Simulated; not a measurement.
## Optical response of GaN

Wanted: where GaN starts to absorb, how strongly, and its refractive index. The cell comes from an older database entry, whose edges can differ from later determinations, mostly by under a per cent.

Program: an electronic-structure code. Level of theory: DFT, PBE, plane-wave PAW, default files, scalar-relativistic, independent-particle optical response without local fields. Results are calculated unless marked as measured.

The database entry behind the starting cell differs from later determinations by our own check (about 0.3 % short, ideal inner coordinate), so it need not match the best structure at ambient conditions.

## 1. The starting structure

The structure is hexagonal, space group P6_3mc (No. 186). Conventional cell: a = 3.180 Å, b = 3.180 Å, c = 5.166 Å, α = 90.00°, β = 90.00°, γ = 120.00°. Nearest to Ga lie 4 N at 1.94 to 1.95 Å. Nearest to N lie 4 Ga at 1.94 to 1.95 Å. Farther neighbours and most contacts between anions are not listed.

## 2. Ground state and bands

The self-consistent density comes first; it also tells whether there is a gap, which decides the occupations and the need for a Drude term.

This step: DFT, PBE, plane-wave PAW, default files, scalar-relativistic, ground state.

input.yaml

```yaml
crystal:
  lattice:
    - [3.18, 0.0, 0.0]
    - [-1.59, 2.753960784, 0.0]
    - [0.0, 0.0, 5.166]
  atoms:
    - { symbol: Ga, position: [0.6666666667, 0.3333333333, 0.5] }
    - { symbol: Ga, position: [0.3333333333, 0.6666666667, 0.0] }
    - { symbol: "N", position: [0.6666666667, 0.3333333333, 0.875] }
    - { symbol: "N", position: [0.3333333333, 0.6666666667, 0.375] }
kpoints:
  mp_grid: { grid: [8, 8, 5] }
  band_path:
    path:
      - [[0.0, 0.0, 0.0], [0.5, 0.0, 0.0], [0.33333333, 0.33333333, 0.0], [0.0, 0.0, 0.0], [0.0, 0.0, 0.5], [0.5, 0.0, 0.5], [0.33333333, 0.33333333, 0.5], [0.0, 0.0, 0.5]]
      - [[0.5, 0.0, 0.5], [0.5, 0.0, 0.0]]
      - [[0.33333333, 0.33333333, 0.0], [0.33333333, 0.33333333, 0.5]]
    npoints: 6
scf:
  occupations: { method: fermi_dirac, width: 0.05 }
  n_extra_bands: 8
hamiltonian:
  xc: pbe
  pseudopotentials: { kind: paw }
output:
  forces: true
  stress: true
  populations: true
  write_bands: true
  write_density: true
  write_potential: true
  elf: true
  volumetric_format: npy
```

On the command line:

```
> dft run input.yaml --threads 4 --pin off --max-ram 8192MiB --backend cpu --events-out ev --progress --plain --runs-dir out
```

Numbers of over 12 decimals in the logs are rounded to 6 here.

Log:

```text
scf.n_extra_bands = 8 over 18 filled bands (N_el = 36.0): the run solves 26 bands
Engine: dft, x86_64-unknown-linux-gnu
Pseudopotentials: kind: paw
Pseudopotential: Ga, paw, valence charge 13, recommended cutoff 420 eV (normal), Ga.paw
Pseudopotential: N, paw, valence charge 5, recommended cutoff 420 eV (normal), N.paw
Functional definition: PBE
  parameter kappa = 0.804
  parameter beta = 0.066725
  exchange = pbe_x(kappa = kappa, mu = beta*pi^2/3)
  correlation = pbe_c(beta = beta)
Crystal: 4 atoms, lattice volume = 45.242 Å³
Basis set: ecut = 420 eV, 881 PW (Γ), exchange–correlation on 48×48×72 points (8 copies of the dense FFT grid, shifted against one another)
Bands: 26, of which v1, the nominal top of the filled ones, is band 18 counted from 1 (17 counted from 0)
Symmetry: 12 space group operations
Space group: P63mc (ITA 186), of the structure as read, at distance tolerance 3.6e-5 Å
k-points: 30 of 320 (time reversal used)
Non-local potential: Ga, projectors of the file, l = 0: 2, l = 1: 2, l = 2: 3, l = 3: 1
Non-local potential: N, projectors of the file, l = 0: 2, l = 1: 2, l = 2: 1
PAW form: soft (Blöchl's): semilocal exchange-correlation on the pseudo side does not see the compensation charge
PAW one-centre angular grid: Ga, 590 points (default); XC on 64 Gauss nodes
PAW one-centre angular grid: N, 110 points (default); XC on 64 Gauss nodes
Initial density: superposition of atomic densities (neutral atoms: chi_scale 0, normalization atom), corrected by the library's trained network
Initial wavefunctions: pseudopotential atomic-orbital guess
Functional: x = pbe(κ = 0.804, μ = 0.219515), c = pbe(β = 0.066725)
SCF iter   1: F=—  HF=-8335.795260 eV  |F-HF|=—  |Δ(HF+E_count)|=         —  Δρ=8.38e-4  dr2=1.75e-4  ethr=1.77e-3  ⟨swp⟩=5.1  Hψ=3133  notcnv=0  defer=22
preconditioner: auto → Resta (q_TF=auto, 2.626 Å⁻¹)  ε∞=4.1  [insulator: Δε(μ)=1.958 eV  Ē_g=18.869 eV  σ=0.050 eV  W_gap=1.00  n_scr=22 (ndim 8)  ℏωp=33.1 eV  f_vac=0.008  D(μ)=0.00/eV (n_scr^D=0)  ε∞_Penn≈4.1]
SCF iter   2: F=—  HF=-8335.795877 eV  |F-HF|=—  |Δ(HF+E_count)|=   6.17e-4  Δρ=4.61e-4  dr2=5.08e-5  ethr=4.87e-7  ⟨swp⟩=2.3  Hψ=1561  notcnv=0  defer=34
SCF iter   3: F=—  HF=-8335.795997 eV  |F-HF|=—  |Δ(HF+E_count)|=   1.20e-4  Δρ=1.53e-4  dr2=5.32e-6  ethr=1.41e-7  ⟨swp⟩=2.0  Hψ=1236  notcnv=0  defer=34
SCF iter   4: F=—  HF=-8335.796003 eV  |F-HF|=—  |Δ(HF+E_count)|=   5.97e-6  Δρ=6.05e-5  dr2=9.71e-7  ethr=1.48e-8  ⟨swp⟩=2.0  Hψ=1236  notcnv=0  defer=34
SCF iter   5: F=—  HF=-8335.796004 eV  |F-HF|=—  |Δ(HF+E_count)|=   1.10e-6  Δρ=2.34e-5  dr2=1.78e-7  ethr=2.70e-9  ⟨swp⟩=2.3  Hψ=1048  notcnv=0  defer=34
SCF iter   6: F=-8335.796004 eV  HF=-8335.796004 eV  |F-HF|=2.38e-8  |Δ(HF+E_count)|=   4.06e-7  Δρ=5.63e-6  dr2=1.32e-8  ethr=2.78e-10  ⟨swp⟩=11.3  Hψ=5063  notcnv=0
SCF 1 converged in 6 iterations: F = -8335.796004 eV  dr2 = 1.32e-8
  greatest PAW one-centre occupation: 0.995 electrons in one spin orbital (limit 2), on the Ga atom at site 0 (counted from 0), in its partial waves of l = 2
NSCF: frozen V_eff on 57 k-points
SCF converged after 6 iterations
Free energy (F): -8335.796004 eV
Harris-Foulkes:  -8335.796004 eV  (|F-HF|=2.38e-8)
Internal energy: -8335.796004 eV  (E = F + TS)
E sigma→0 (E₀):  -8335.796004 eV
Fermi energy:    10.864224 eV
--- Per-component energies (eV) ---
  E_band       = -5.325238
  E_kinetic    = 495.403593
  E_local      = -3888.982433  (includes V_loc(G=0)·N_el)
  E_nonlocal   = 948.900694
  E_hartree    = 1791.449582
  E_xc         = -257.978630
  E_vxc        = -268.792259  (∫ρ·V_xc dr)
  E_paw        = -4240.762137  (= ΣΔE_a)
  E_vpaw       = -874.752928  (= ΣTr[D̂ρ^β])
  E_aug_tail   = 0.000054  (compensation charges beyond the density's cutoff)
  E_ewald      = -3183.826728
  E_smearing   = -0.000000  (= −TS)
  E_closure    = 0.000000  (closes the sum)
  Σ components = -8335.796004   (vs F -8335.796004, Δ=0.00e0)
--- Forces (eV/Å), atoms counted from 1 ---
  atom   1  Ga     0.00000000    -0.00000000    -0.13708673
  atom   2  Ga     0.00000000     0.00000000    -0.13708673
  atom   3  N      0.00000000    -0.00000000     0.13706784
  atom   4  N      0.00000000     0.00000000     0.13706784
  max |Σ_I F_I| component: 3.78e-5 eV/Å
--- Stress (GPa, compression-positive) ---
        6.575399       0.000000      -0.000000
       -0.000000       6.575399       0.000000
       -0.000000       0.000000       8.722050
  P = ⅓ Tr σ = 7.2909 GPa (72.909 kbar)
--- Band table (eV; the first three rows and the last of 30) ---
  k-point 0: bands = [... 14 lower, 8.7904, 9.7926, 9.8521, 9.8521, 11.8164, 14.1549, 19.1051, 19.7819, ... 4 higher]
  k-point 1: bands = [... 14 lower, 8.8872, 8.8872, 9.7463, 9.7463, 12.6957, 14.2294, 18.8384, 19.8261, ... 4 higher]
  k-point 2: bands = [... 14 lower, 9.1447, 9.1447, 9.4730, 9.4730, 13.8073, 14.2844, 18.4038, 18.6577, ... 4 higher]
  k-point 29: bands = [... 14 lower, 5.5671, 6.3011, 8.0273, 8.3336, 15.7545, 16.3667, 17.2835, 17.7843, ... 4 higher]
--- Löwdin populations: 4 sites ---
  site symbol       q [e]
     0     Ga     12.2244
     1     Ga     12.2244
     2      N      5.7387
     3      N      5.7387
  spilling = 0.002053 (of n_electrons = 36.000000)
```

The job ended after 2 s (4 threads of Intel Xeon at 2.80GHz (Skylake/Cascade Lake), shared host; peak memory 0.41 GiB; 6.5 s of CPU time).

In the SCF lines HF is the Harris–Foulkes energy and dr2 the Hartree energy of the density residual, in eV; the loop may stop once dr2 is under the threshold and the program's other checks hold. Hψ counts applications of the Hamiltonian.

Read-outs, printed or worked out from the files:

```
free energy                  : -8335.7960 eV
Fermi energy                 : 10.86 eV
gap by band count            : 1.964 eV
electrons                    : 36
symmetry operations          : 12
pressure                     : 7.291 GPa
gap on the k-mesh            : 1.964 eV
volume                       : 45.24 Å³
gap on the path              : 1.964 eV
least direct gap on the path : 1.964 eV
```

There is a gap, 1.96 eV on the path, so no carriers' term is needed. The cell is left with a pressure of 7.3 GPa and forces up to 0.14 eV/Å, as it stands unrelaxed at this level.

Electronic bands along the path, in eV, zero at the Fermi level; v1 is the highest filled band, c1 the lowest empty one:

```csv
point,v4,v3,v2,v1,c1,c2,c3,c4
Γ,-2.07,-1.07,-1.01,-1.01,0.95,3.29,8.24,8.92
halfway,-3.88,-3.03,-1.76,-1.50,3.32,4.96,6.39,7.55
M,-5.29,-3.79,-3.27,-2.00,4.07,4.60,5.06,7.66
halfway,-5.30,-4.59,-3.43,-2.89,4.59,5.64,5.66,7.50
K,-6.35,-4.05,-4.05,-3.73,4.12,6.86,6.86,7.42
halfway,-4.70,-3.43,-2.03,-1.95,3.97,5.91,6.29,6.67
Γ,-2.07,-1.07,-1.01,-1.01,0.95,3.29,8.24,8.92
halfway,-1.93,-1.93,-1.18,-1.18,2.14,3.40,7.85,8.62
A,-1.56,-1.56,-1.56,-1.56,3.28,3.28,7.53,7.53
halfway,-3.11,-3.11,-2.32,-2.32,4.26,4.26,6.69,6.69
L,-2.97,-2.97,-2.94,-2.94,3.42,3.42,6.83,6.83
halfway,-4.24,-4.24,-2.63,-2.63,4.38,4.38,7.16,7.16
H,-5.24,-5.24,-2.52,-2.52,5.48,5.48,6.32,6.32
halfway,-3.15,-3.15,-2.84,-2.84,4.69,4.69,6.69,6.69
A,-1.56,-1.56,-1.56,-1.56,3.28,3.28,7.53,7.53
jump to L,-2.97,-2.97,-2.94,-2.94,3.42,3.42,6.83,6.83
halfway,-4.35,-3.56,-2.74,-2.31,3.32,4.10,6.60,6.89
M,-5.29,-3.79,-3.27,-2.00,4.07,4.60,5.06,7.66
jump to K,-6.35,-4.05,-4.05,-3.73,4.12,6.86,6.86,7.42
halfway,-6.05,-4.24,-3.24,-3.24,4.88,6.25,6.25,7.21
H,-5.24,-5.24,-2.52,-2.52,5.48,5.48,6.32,6.32
```

Valence density in the ac plane at fractional y = 0.333, with atoms of Ga and N within 0.2 Å of it. It is the smooth field of the valence electrons, not physical close to the nuclei.

Ten steps, logarithmic in the rise over the least value, from '0' (0 e/Å³) to '9' (45 e/Å³):
```
1111111123333221
1100011234444321
1000011234444321
1000001234444321
0000001123444321
0000000123333211
0000000112222110
0000000011121100
0000000011121100
0000000112332210
0000000124665311
0000001246897421
1000001247998521
1111111246897421
1111111124665321
1111111112332211
1111111011111100
0011100000000000
0000000000000000
0000000000000000
0000000000000000
0000000000000000
0000000000000000
0000000000000000
0011100111111110
1111111112222211
```
Atoms in or near the plane, at fractional coordinates: Ga at (0.67, 0.50), N at (0.67, 0.88).

Electrostatic potential energy in the ac plane at fractional y = 0.333, with atoms of Ga and N within 0.2 Å of it. With pseudopotentials it is smooth inside the atoms' cores, unlike the true potential.

Ten even steps from '0' (-39 eV) to '9' (13 eV):
```
8877788974113689
9888889840000379
9988899730000169
9999999830000279
9999999962001489
9999999986435799
9999999998878999
9999999998888899
9999999876666789
9999998765555578
9999998655555557
8999997555555556
8999997555555556
8999997555555557
9999998655555557
9999998765555578
9999999876666789
9999999998888899
9999999999999999
9999999999999999
9999999999999999
9999999999999999
9988899999999999
8888889999999999
8877789999999999
8777788998667899
```
Atoms in or near the plane, at fractional coordinates: Ga at (0.67, 0.50), N at (0.67, 0.88).

## 3. Spectrum

The spectrum is a sum over vertical transitions between filled and empty bands at the fixed density, so many empty bands are needed.

This step: DFT, PBE, plane-wave PAW, default files, scalar-relativistic, independent-particle optical response without local fields.

input.yaml, the sections that differ from step 2:

```yaml
kpoints:
  mp_grid: { grid: [8, 8, 5] }
scf:
  occupations: { method: fixed }
output:
  optics:
    e_range: [0, 22]
    de: 0.05
    sigma: 0.15
    nscf_kmesh: { grid: [12, 12, 6] }
    bands: { spectra_wanted_up_to: 22 }
# crystal, hamiltonian: as in step 2
```

Log:

```text
[...]
Crystal: 4 atoms, lattice volume = 45.242 Å³
Basis set: ecut = 420 eV, 881 PW (Γ)
Bands: 22, of which v1, the nominal top of the filled ones, is band 18 counted from 1 (17 counted from 0)
Symmetry: 12 space group operations
[...]
k-points: 30 of 320 (time reversal used)
[...]
SCF iter   1: F=—  HF=-8335.795233 eV  |F-HF|=—  |Δ(HF+E_count)|=         —  Δρ=8.38e-4  dr2=1.74e-4  ethr=1.77e-3  ⟨swp⟩=4.3  Hψ=2335  notcnv=0  defer=23
[...]
SCF iter   9: F=-8335.795994 eV  HF=-8335.795994 eV  |F-HF|=3.64e-12  |Δ(HF+E_count)|=  2.18e-11  Δρ=7.21e-8  dr2=2.39e-12  ethr=1.00e-12  ⟨swp⟩=3.8  Hψ=1970  notcnv=0
SCF 1 converged in 9 iterations: F = -8335.795994 eV  dr2 = 2.39e-12
[...]
NSCF: frozen V_eff on 76 k-points
output.optics: what the bands over the 47 summed would add to eps1, eps2 and the energy-loss function is held between a lower and an upper bound (7 Lanczos steps). eps1, eps2 and their loss function (loss_summed_bands) are given on every row as the summed bands alone make them. Along an axis, on a row where the two bounds hold the loss function to about 1 % of the greater of itself and 0.5 % of |1/eps|, its cell (loss_completed) is given, with the completed eps1 and eps2 that it is formed of (a cell that is left empty reads nan in the table and null in the record). The two bounds hold it so along every axis on all 441 rows up to 22.000 eV. [rest of the remark cut]
SCF converged after 9 iterations
Free energy (F): -8335.795994 eV
[...]
Internal energy: -8335.795994 eV  (E = F + TS)
E sigma→0 (E₀):  -8335.795994 eV
Fermi energy:    9.852163 eV
[...]
--- Band table (eV; the first three rows and the last of 30) ---
  k-point 0: bands = [... 14 lower, 8.7904, 9.7926, 9.8522, 9.8522, 11.8165, 14.1549, 19.1052, 19.7819]
  k-point 1: bands = [... 14 lower, 8.8872, 8.8872, 9.7463, 9.7463, 12.6957, 14.2294, 18.8385, 19.8261]
  k-point 2: bands = [... 14 lower, 9.1447, 9.1447, 9.4731, 9.4731, 13.8073, 14.2844, 18.4038, 18.6577]
  k-point 29: bands = [... 14 lower, 5.5672, 6.3011, 8.0273, 8.3336, 15.7545, 16.3667, 17.2836, 17.7843]
```

Elapsed: 42 s, on 4 threads; peak memory 0.99 GiB.

This step gave:

| Property | Result |
| --- | --- |
| electronic dielectric constant ε∞, mean over x, y and z (by symmetry where fewer were run) | 5.920 |
| absorption onset, first axis (α over 10⁴ cm⁻¹, or the direct gap if that lies higher) | 1.975 eV |
| main peak of Im epsilon, first axis | 7.909 eV |
| photocurrent from vertical transitions in a film 500 nm thick on a perfect mirror (two passes), AM1.5G, no front reflection, all carriers collected | 14.53 mA/cm² |
| least direct gap on the mesh | 1.964 eV |
| bands summed | 47 |
| spectra valid up to | 35.37 eV |
| program's estimate of the k-sum error in Im epsilon | 0.03 % |
| electrons in the f-sum | 16.48 |

The Im ε has structure finer than the step of the table below, so its rows give means over 1 eV, whole bins alone (the curve runs from 0 to 22 eV). Peaks (eV: height): E ∥ x or y 6.6: 8.11, 7.9: 8.86, 9.1: 7.21, 11.0: 7.29; E ∥ z 5.9: 9.44, 7.8: 8.44, 9.8: 6.33, 10.8: 10.5, 11.5: 8.95.

The Im ε by photon energy; means over each step:

```csv
photon energy (eV),E ∥ x or y,E ∥ z
1,0,0
2,0.427,0.390
3,1.27,1.38
4,1.53,1.74
5,2.49,2.44
6,6.14,7.92
7,6.83,7.16
8,7.64,6.67
9,6.19,4.13
10,5.11,4.98
11,6.51,8.49
12,5.13,5.01
13,2.39,2.00
14,1.81,1.66
15,1.23,1.51
16,0.855,0.936
17,0.821,0.654
18,0.702,0.637
19,0.631,0.592
20,0.506,0.577
21,0.525,0.570
```

Table of Re ε by photon energy:

```csv
photon energy (eV),E ∥ x or y,E ∥ z
0.0,5.88,6.00
0.5,5.92,6.04
1.0,6.03,6.16
1.5,6.28,6.41
2.0,6.99,7.12
2.5,6.78,7.05
3.0,6.63,6.88
3.5,6.66,6.89
4.0,6.87,7.06
4.5,7.33,7.47
5.0,8.25,8.29
5.5,9.60,10.6
6.0,6.73,7.01
6.5,6.89,4.41
7.0,3.89,3.65
7.5,5.14,3.34
8.0,2.55,0.191
8.5,0.988,0.450
9.0,2.33,2.75
9.5,0.907,2.84
10.0,-0.147,1.23
10.5,1.88,5.35
11.0,0.874,-1.00
11.5,-1.42,-1.94
12.0,-3.01,-4.59
12.5,-3.00,-3.06
13.0,-2.18,-2.18
13.5,-1.69,-1.53
14.0,-1.44,-1.24
14.5,-1.40,-1.00
15.0,-1.14,-1.04
15.5,-0.928,-1.07
16.0,-0.745,-0.915
16.5,-0.412,-0.620
17.0,-0.379,-0.499
17.5,-0.272,-0.205
18.0,-0.156,-0.0956
18.5,-0.0856,-0.0627
19.0,-0.0929,0.0271
19.5,0.0101,0.131
20.0,0.0827,0.129
20.5,0.210,0.205
21.0,0.261,0.247
21.5,0.196,0.182
22.0,0.297,0.239
```

The loss function −Im 1/ε at q → 0 has structure finer than the step of the table below, so its rows give means over 0.5 eV, whole bins alone (the curve runs from 0 to 22 eV). Peaks (eV: height): E ∥ x or y 20.20: 1.97, 21.80: 2.10; E ∥ z 19.35: 1.75, 21.90: 2.14.

Loss function −Im 1/ε at q → 0 against energy loss; means over each step:

```csv
energy loss (eV),E ∥ x or y,E ∥ z
1.5,1.4e-5,3.0e-6
2.0,0.00744,0.00552
2.5,0.0225,0.0215
3.0,0.0281,0.0282
3.5,0.0302,0.0314
4.0,0.0307,0.0327
4.5,0.0302,0.0325
5.0,0.0300,0.0312
5.5,0.0434,0.0318
6.0,0.0708,0.0670
6.5,0.0757,0.0967
7.0,0.109,0.111
7.5,0.0964,0.115
8.0,0.107,0.136
8.5,0.164,0.236
9.0,0.135,0.179
9.5,0.156,0.144
10.0,0.203,0.188
10.5,0.194,0.108
11.0,0.139,0.117
11.5,0.140,0.110
12.0,0.147,0.111
12.5,0.167,0.162
13.0,0.227,0.233
13.5,0.294,0.323
14.0,0.333,0.389
14.5,0.357,0.443
15.0,0.438,0.437
15.5,0.534,0.458
16.0,0.683,0.547
16.5,1.01,0.790
17.0,0.956,0.990
17.5,1.22,1.50
18.0,1.34,1.49
18.5,1.43,1.57
19.0,1.55,1.68
19.5,1.82,1.66
20.0,1.91,1.64
20.5,1.76,1.59
21.0,1.54,1.50
21.5,1.64,1.60
```

Table of refractive index n and extinction k by photon energy:

```csv
photon energy (eV),"n, E ∥ x or y","k, E ∥ x or y","n, E ∥ z","k, E ∥ z"
0,2.43,0,2.45,0
1,2.46,0,2.48,0
2,2.64,0.0612,2.67,0.0375
3,2.59,0.249,2.64,0.265
4,2.64,0.288,2.68,0.323
5,2.90,0.373,2.91,0.398
6,2.81,1.07,3.05,1.52
7,2.40,1.36,2.42,1.48
8,2.41,1.81,1.98,1.93
9,2.21,1.60,1.92,0.968
10,1.54,1.59,1.71,1.30
11,2.03,1.80,1.92,2.16
12,1.19,2.10,0.901,2.32
13,0.690,1.63,0.600,1.59
14,0.686,1.38,0.640,1.29
15,0.510,1.18,0.671,1.22
16,0.436,0.967,0.453,1.06
17,0.570,0.839,0.420,0.822
18,0.539,0.668,0.536,0.619
19,0.524,0.606,0.559,0.535
20,0.549,0.467,0.602,0.484
21,0.646,0.396,0.653,0.424
22,0.609,0.271,0.574,0.302
```

The reflectivity at normal incidence has structure finer than the step of the table below, so its rows give means over 1 eV, whole bins alone (the curve runs from 0 to 22 eV). Peaks (eV: height): E ∥ x or y 6.6: 32.3, 8.2: 35.9, 9.8: 34.0, 12.7: 53.6, 17.2: 32.4; E ∥ z 5.8: 35.7, 8.0: 37.3, 9.8: 30.3, 12.0: 60.0, 16.2: 46.0.

Reflectivity at normal incidence against photon energy; means over each step:

```csv
photon energy (eV),E ∥ x or y (%),E ∥ z (%)
1,17.8,18.2
2,19.8,20.3
3,20.0,20.7
4,20.9,21.5
5,24.9,25.1
6,29.3,33.6
7,29.1,30.3
8,33.2,33.1
9,29.6,21.2
10,29.4,24.8
11,32.9,38.9
12,47.4,56.8
13,49.9,51.7
14,43.8,40.9
15,44.5,39.0
16,40.4,44.1
17,29.1,36.7
18,23.9,22.7
19,20.9,17.8
20,15.6,13.3
21,10.3,10.8
```

Optical constants at common wavelengths, from n + ik = √ε:

```csv
wavelength (nm),n xy,k xy,R (%) xy,1/α xy,n z,k z,R (%) z,1/α z
1550,2.44,0.000,17.6,over 1 mm,2.47,0.000,17.9,over 1 mm
800,2.51,0.000,18.6,over 1 mm,2.54,0.000,18.9,over 1 mm
633,2.63,0.043,20.2,1.2 µm,2.65,0.023,20.5,2.2 µm
532,2.63,0.179,20.3,236 nm,2.68,0.175,21.0,242 nm
450,2.59,0.232,20.0,154 nm,2.65,0.243,20.7,148 nm
405,2.59,0.252,20.0,128 nm,2.64,0.270,20.7,119 nm
248,2.90,0.373,24.4,53 nm,2.91,0.398,24.6,50 nm
```

Rows near the edge hang on the gap, which this functional as a rule makes too small, and phonon-assisted absorption is left out.

A film 1 µm thick would pass 6 % of daylight and look red, dark in transmission (x = 0.641, y = 0.350). A larger true gap would move the edge to shorter wavelengths and change the colour.

At 1064 nm the birefringence n(z) − n(x) is +0.025: the crystal is uniaxial positive at this level.

The f-sum over the summed bands holds 16.5 of the cell's 36 electrons outside the frozen cores, 24 of which lie in bands more than 12 eV below the Fermi level, whose transitions come at higher energies. Up to 22 eV the strength has a mean oscillator energy of 8.8 eV, close to the main peak.

(Continued in part 2 of 2.)

[Logs are printed without paths, hosts, clocks, repeated set-up lines and the standing remarks that a program may print on its own settings, such as how far it seeks lower states.]

[Hosts, paths, dates, database ids (printed as entryN), source tags and the programs' standing remarks are cut or masked in the printed files.]
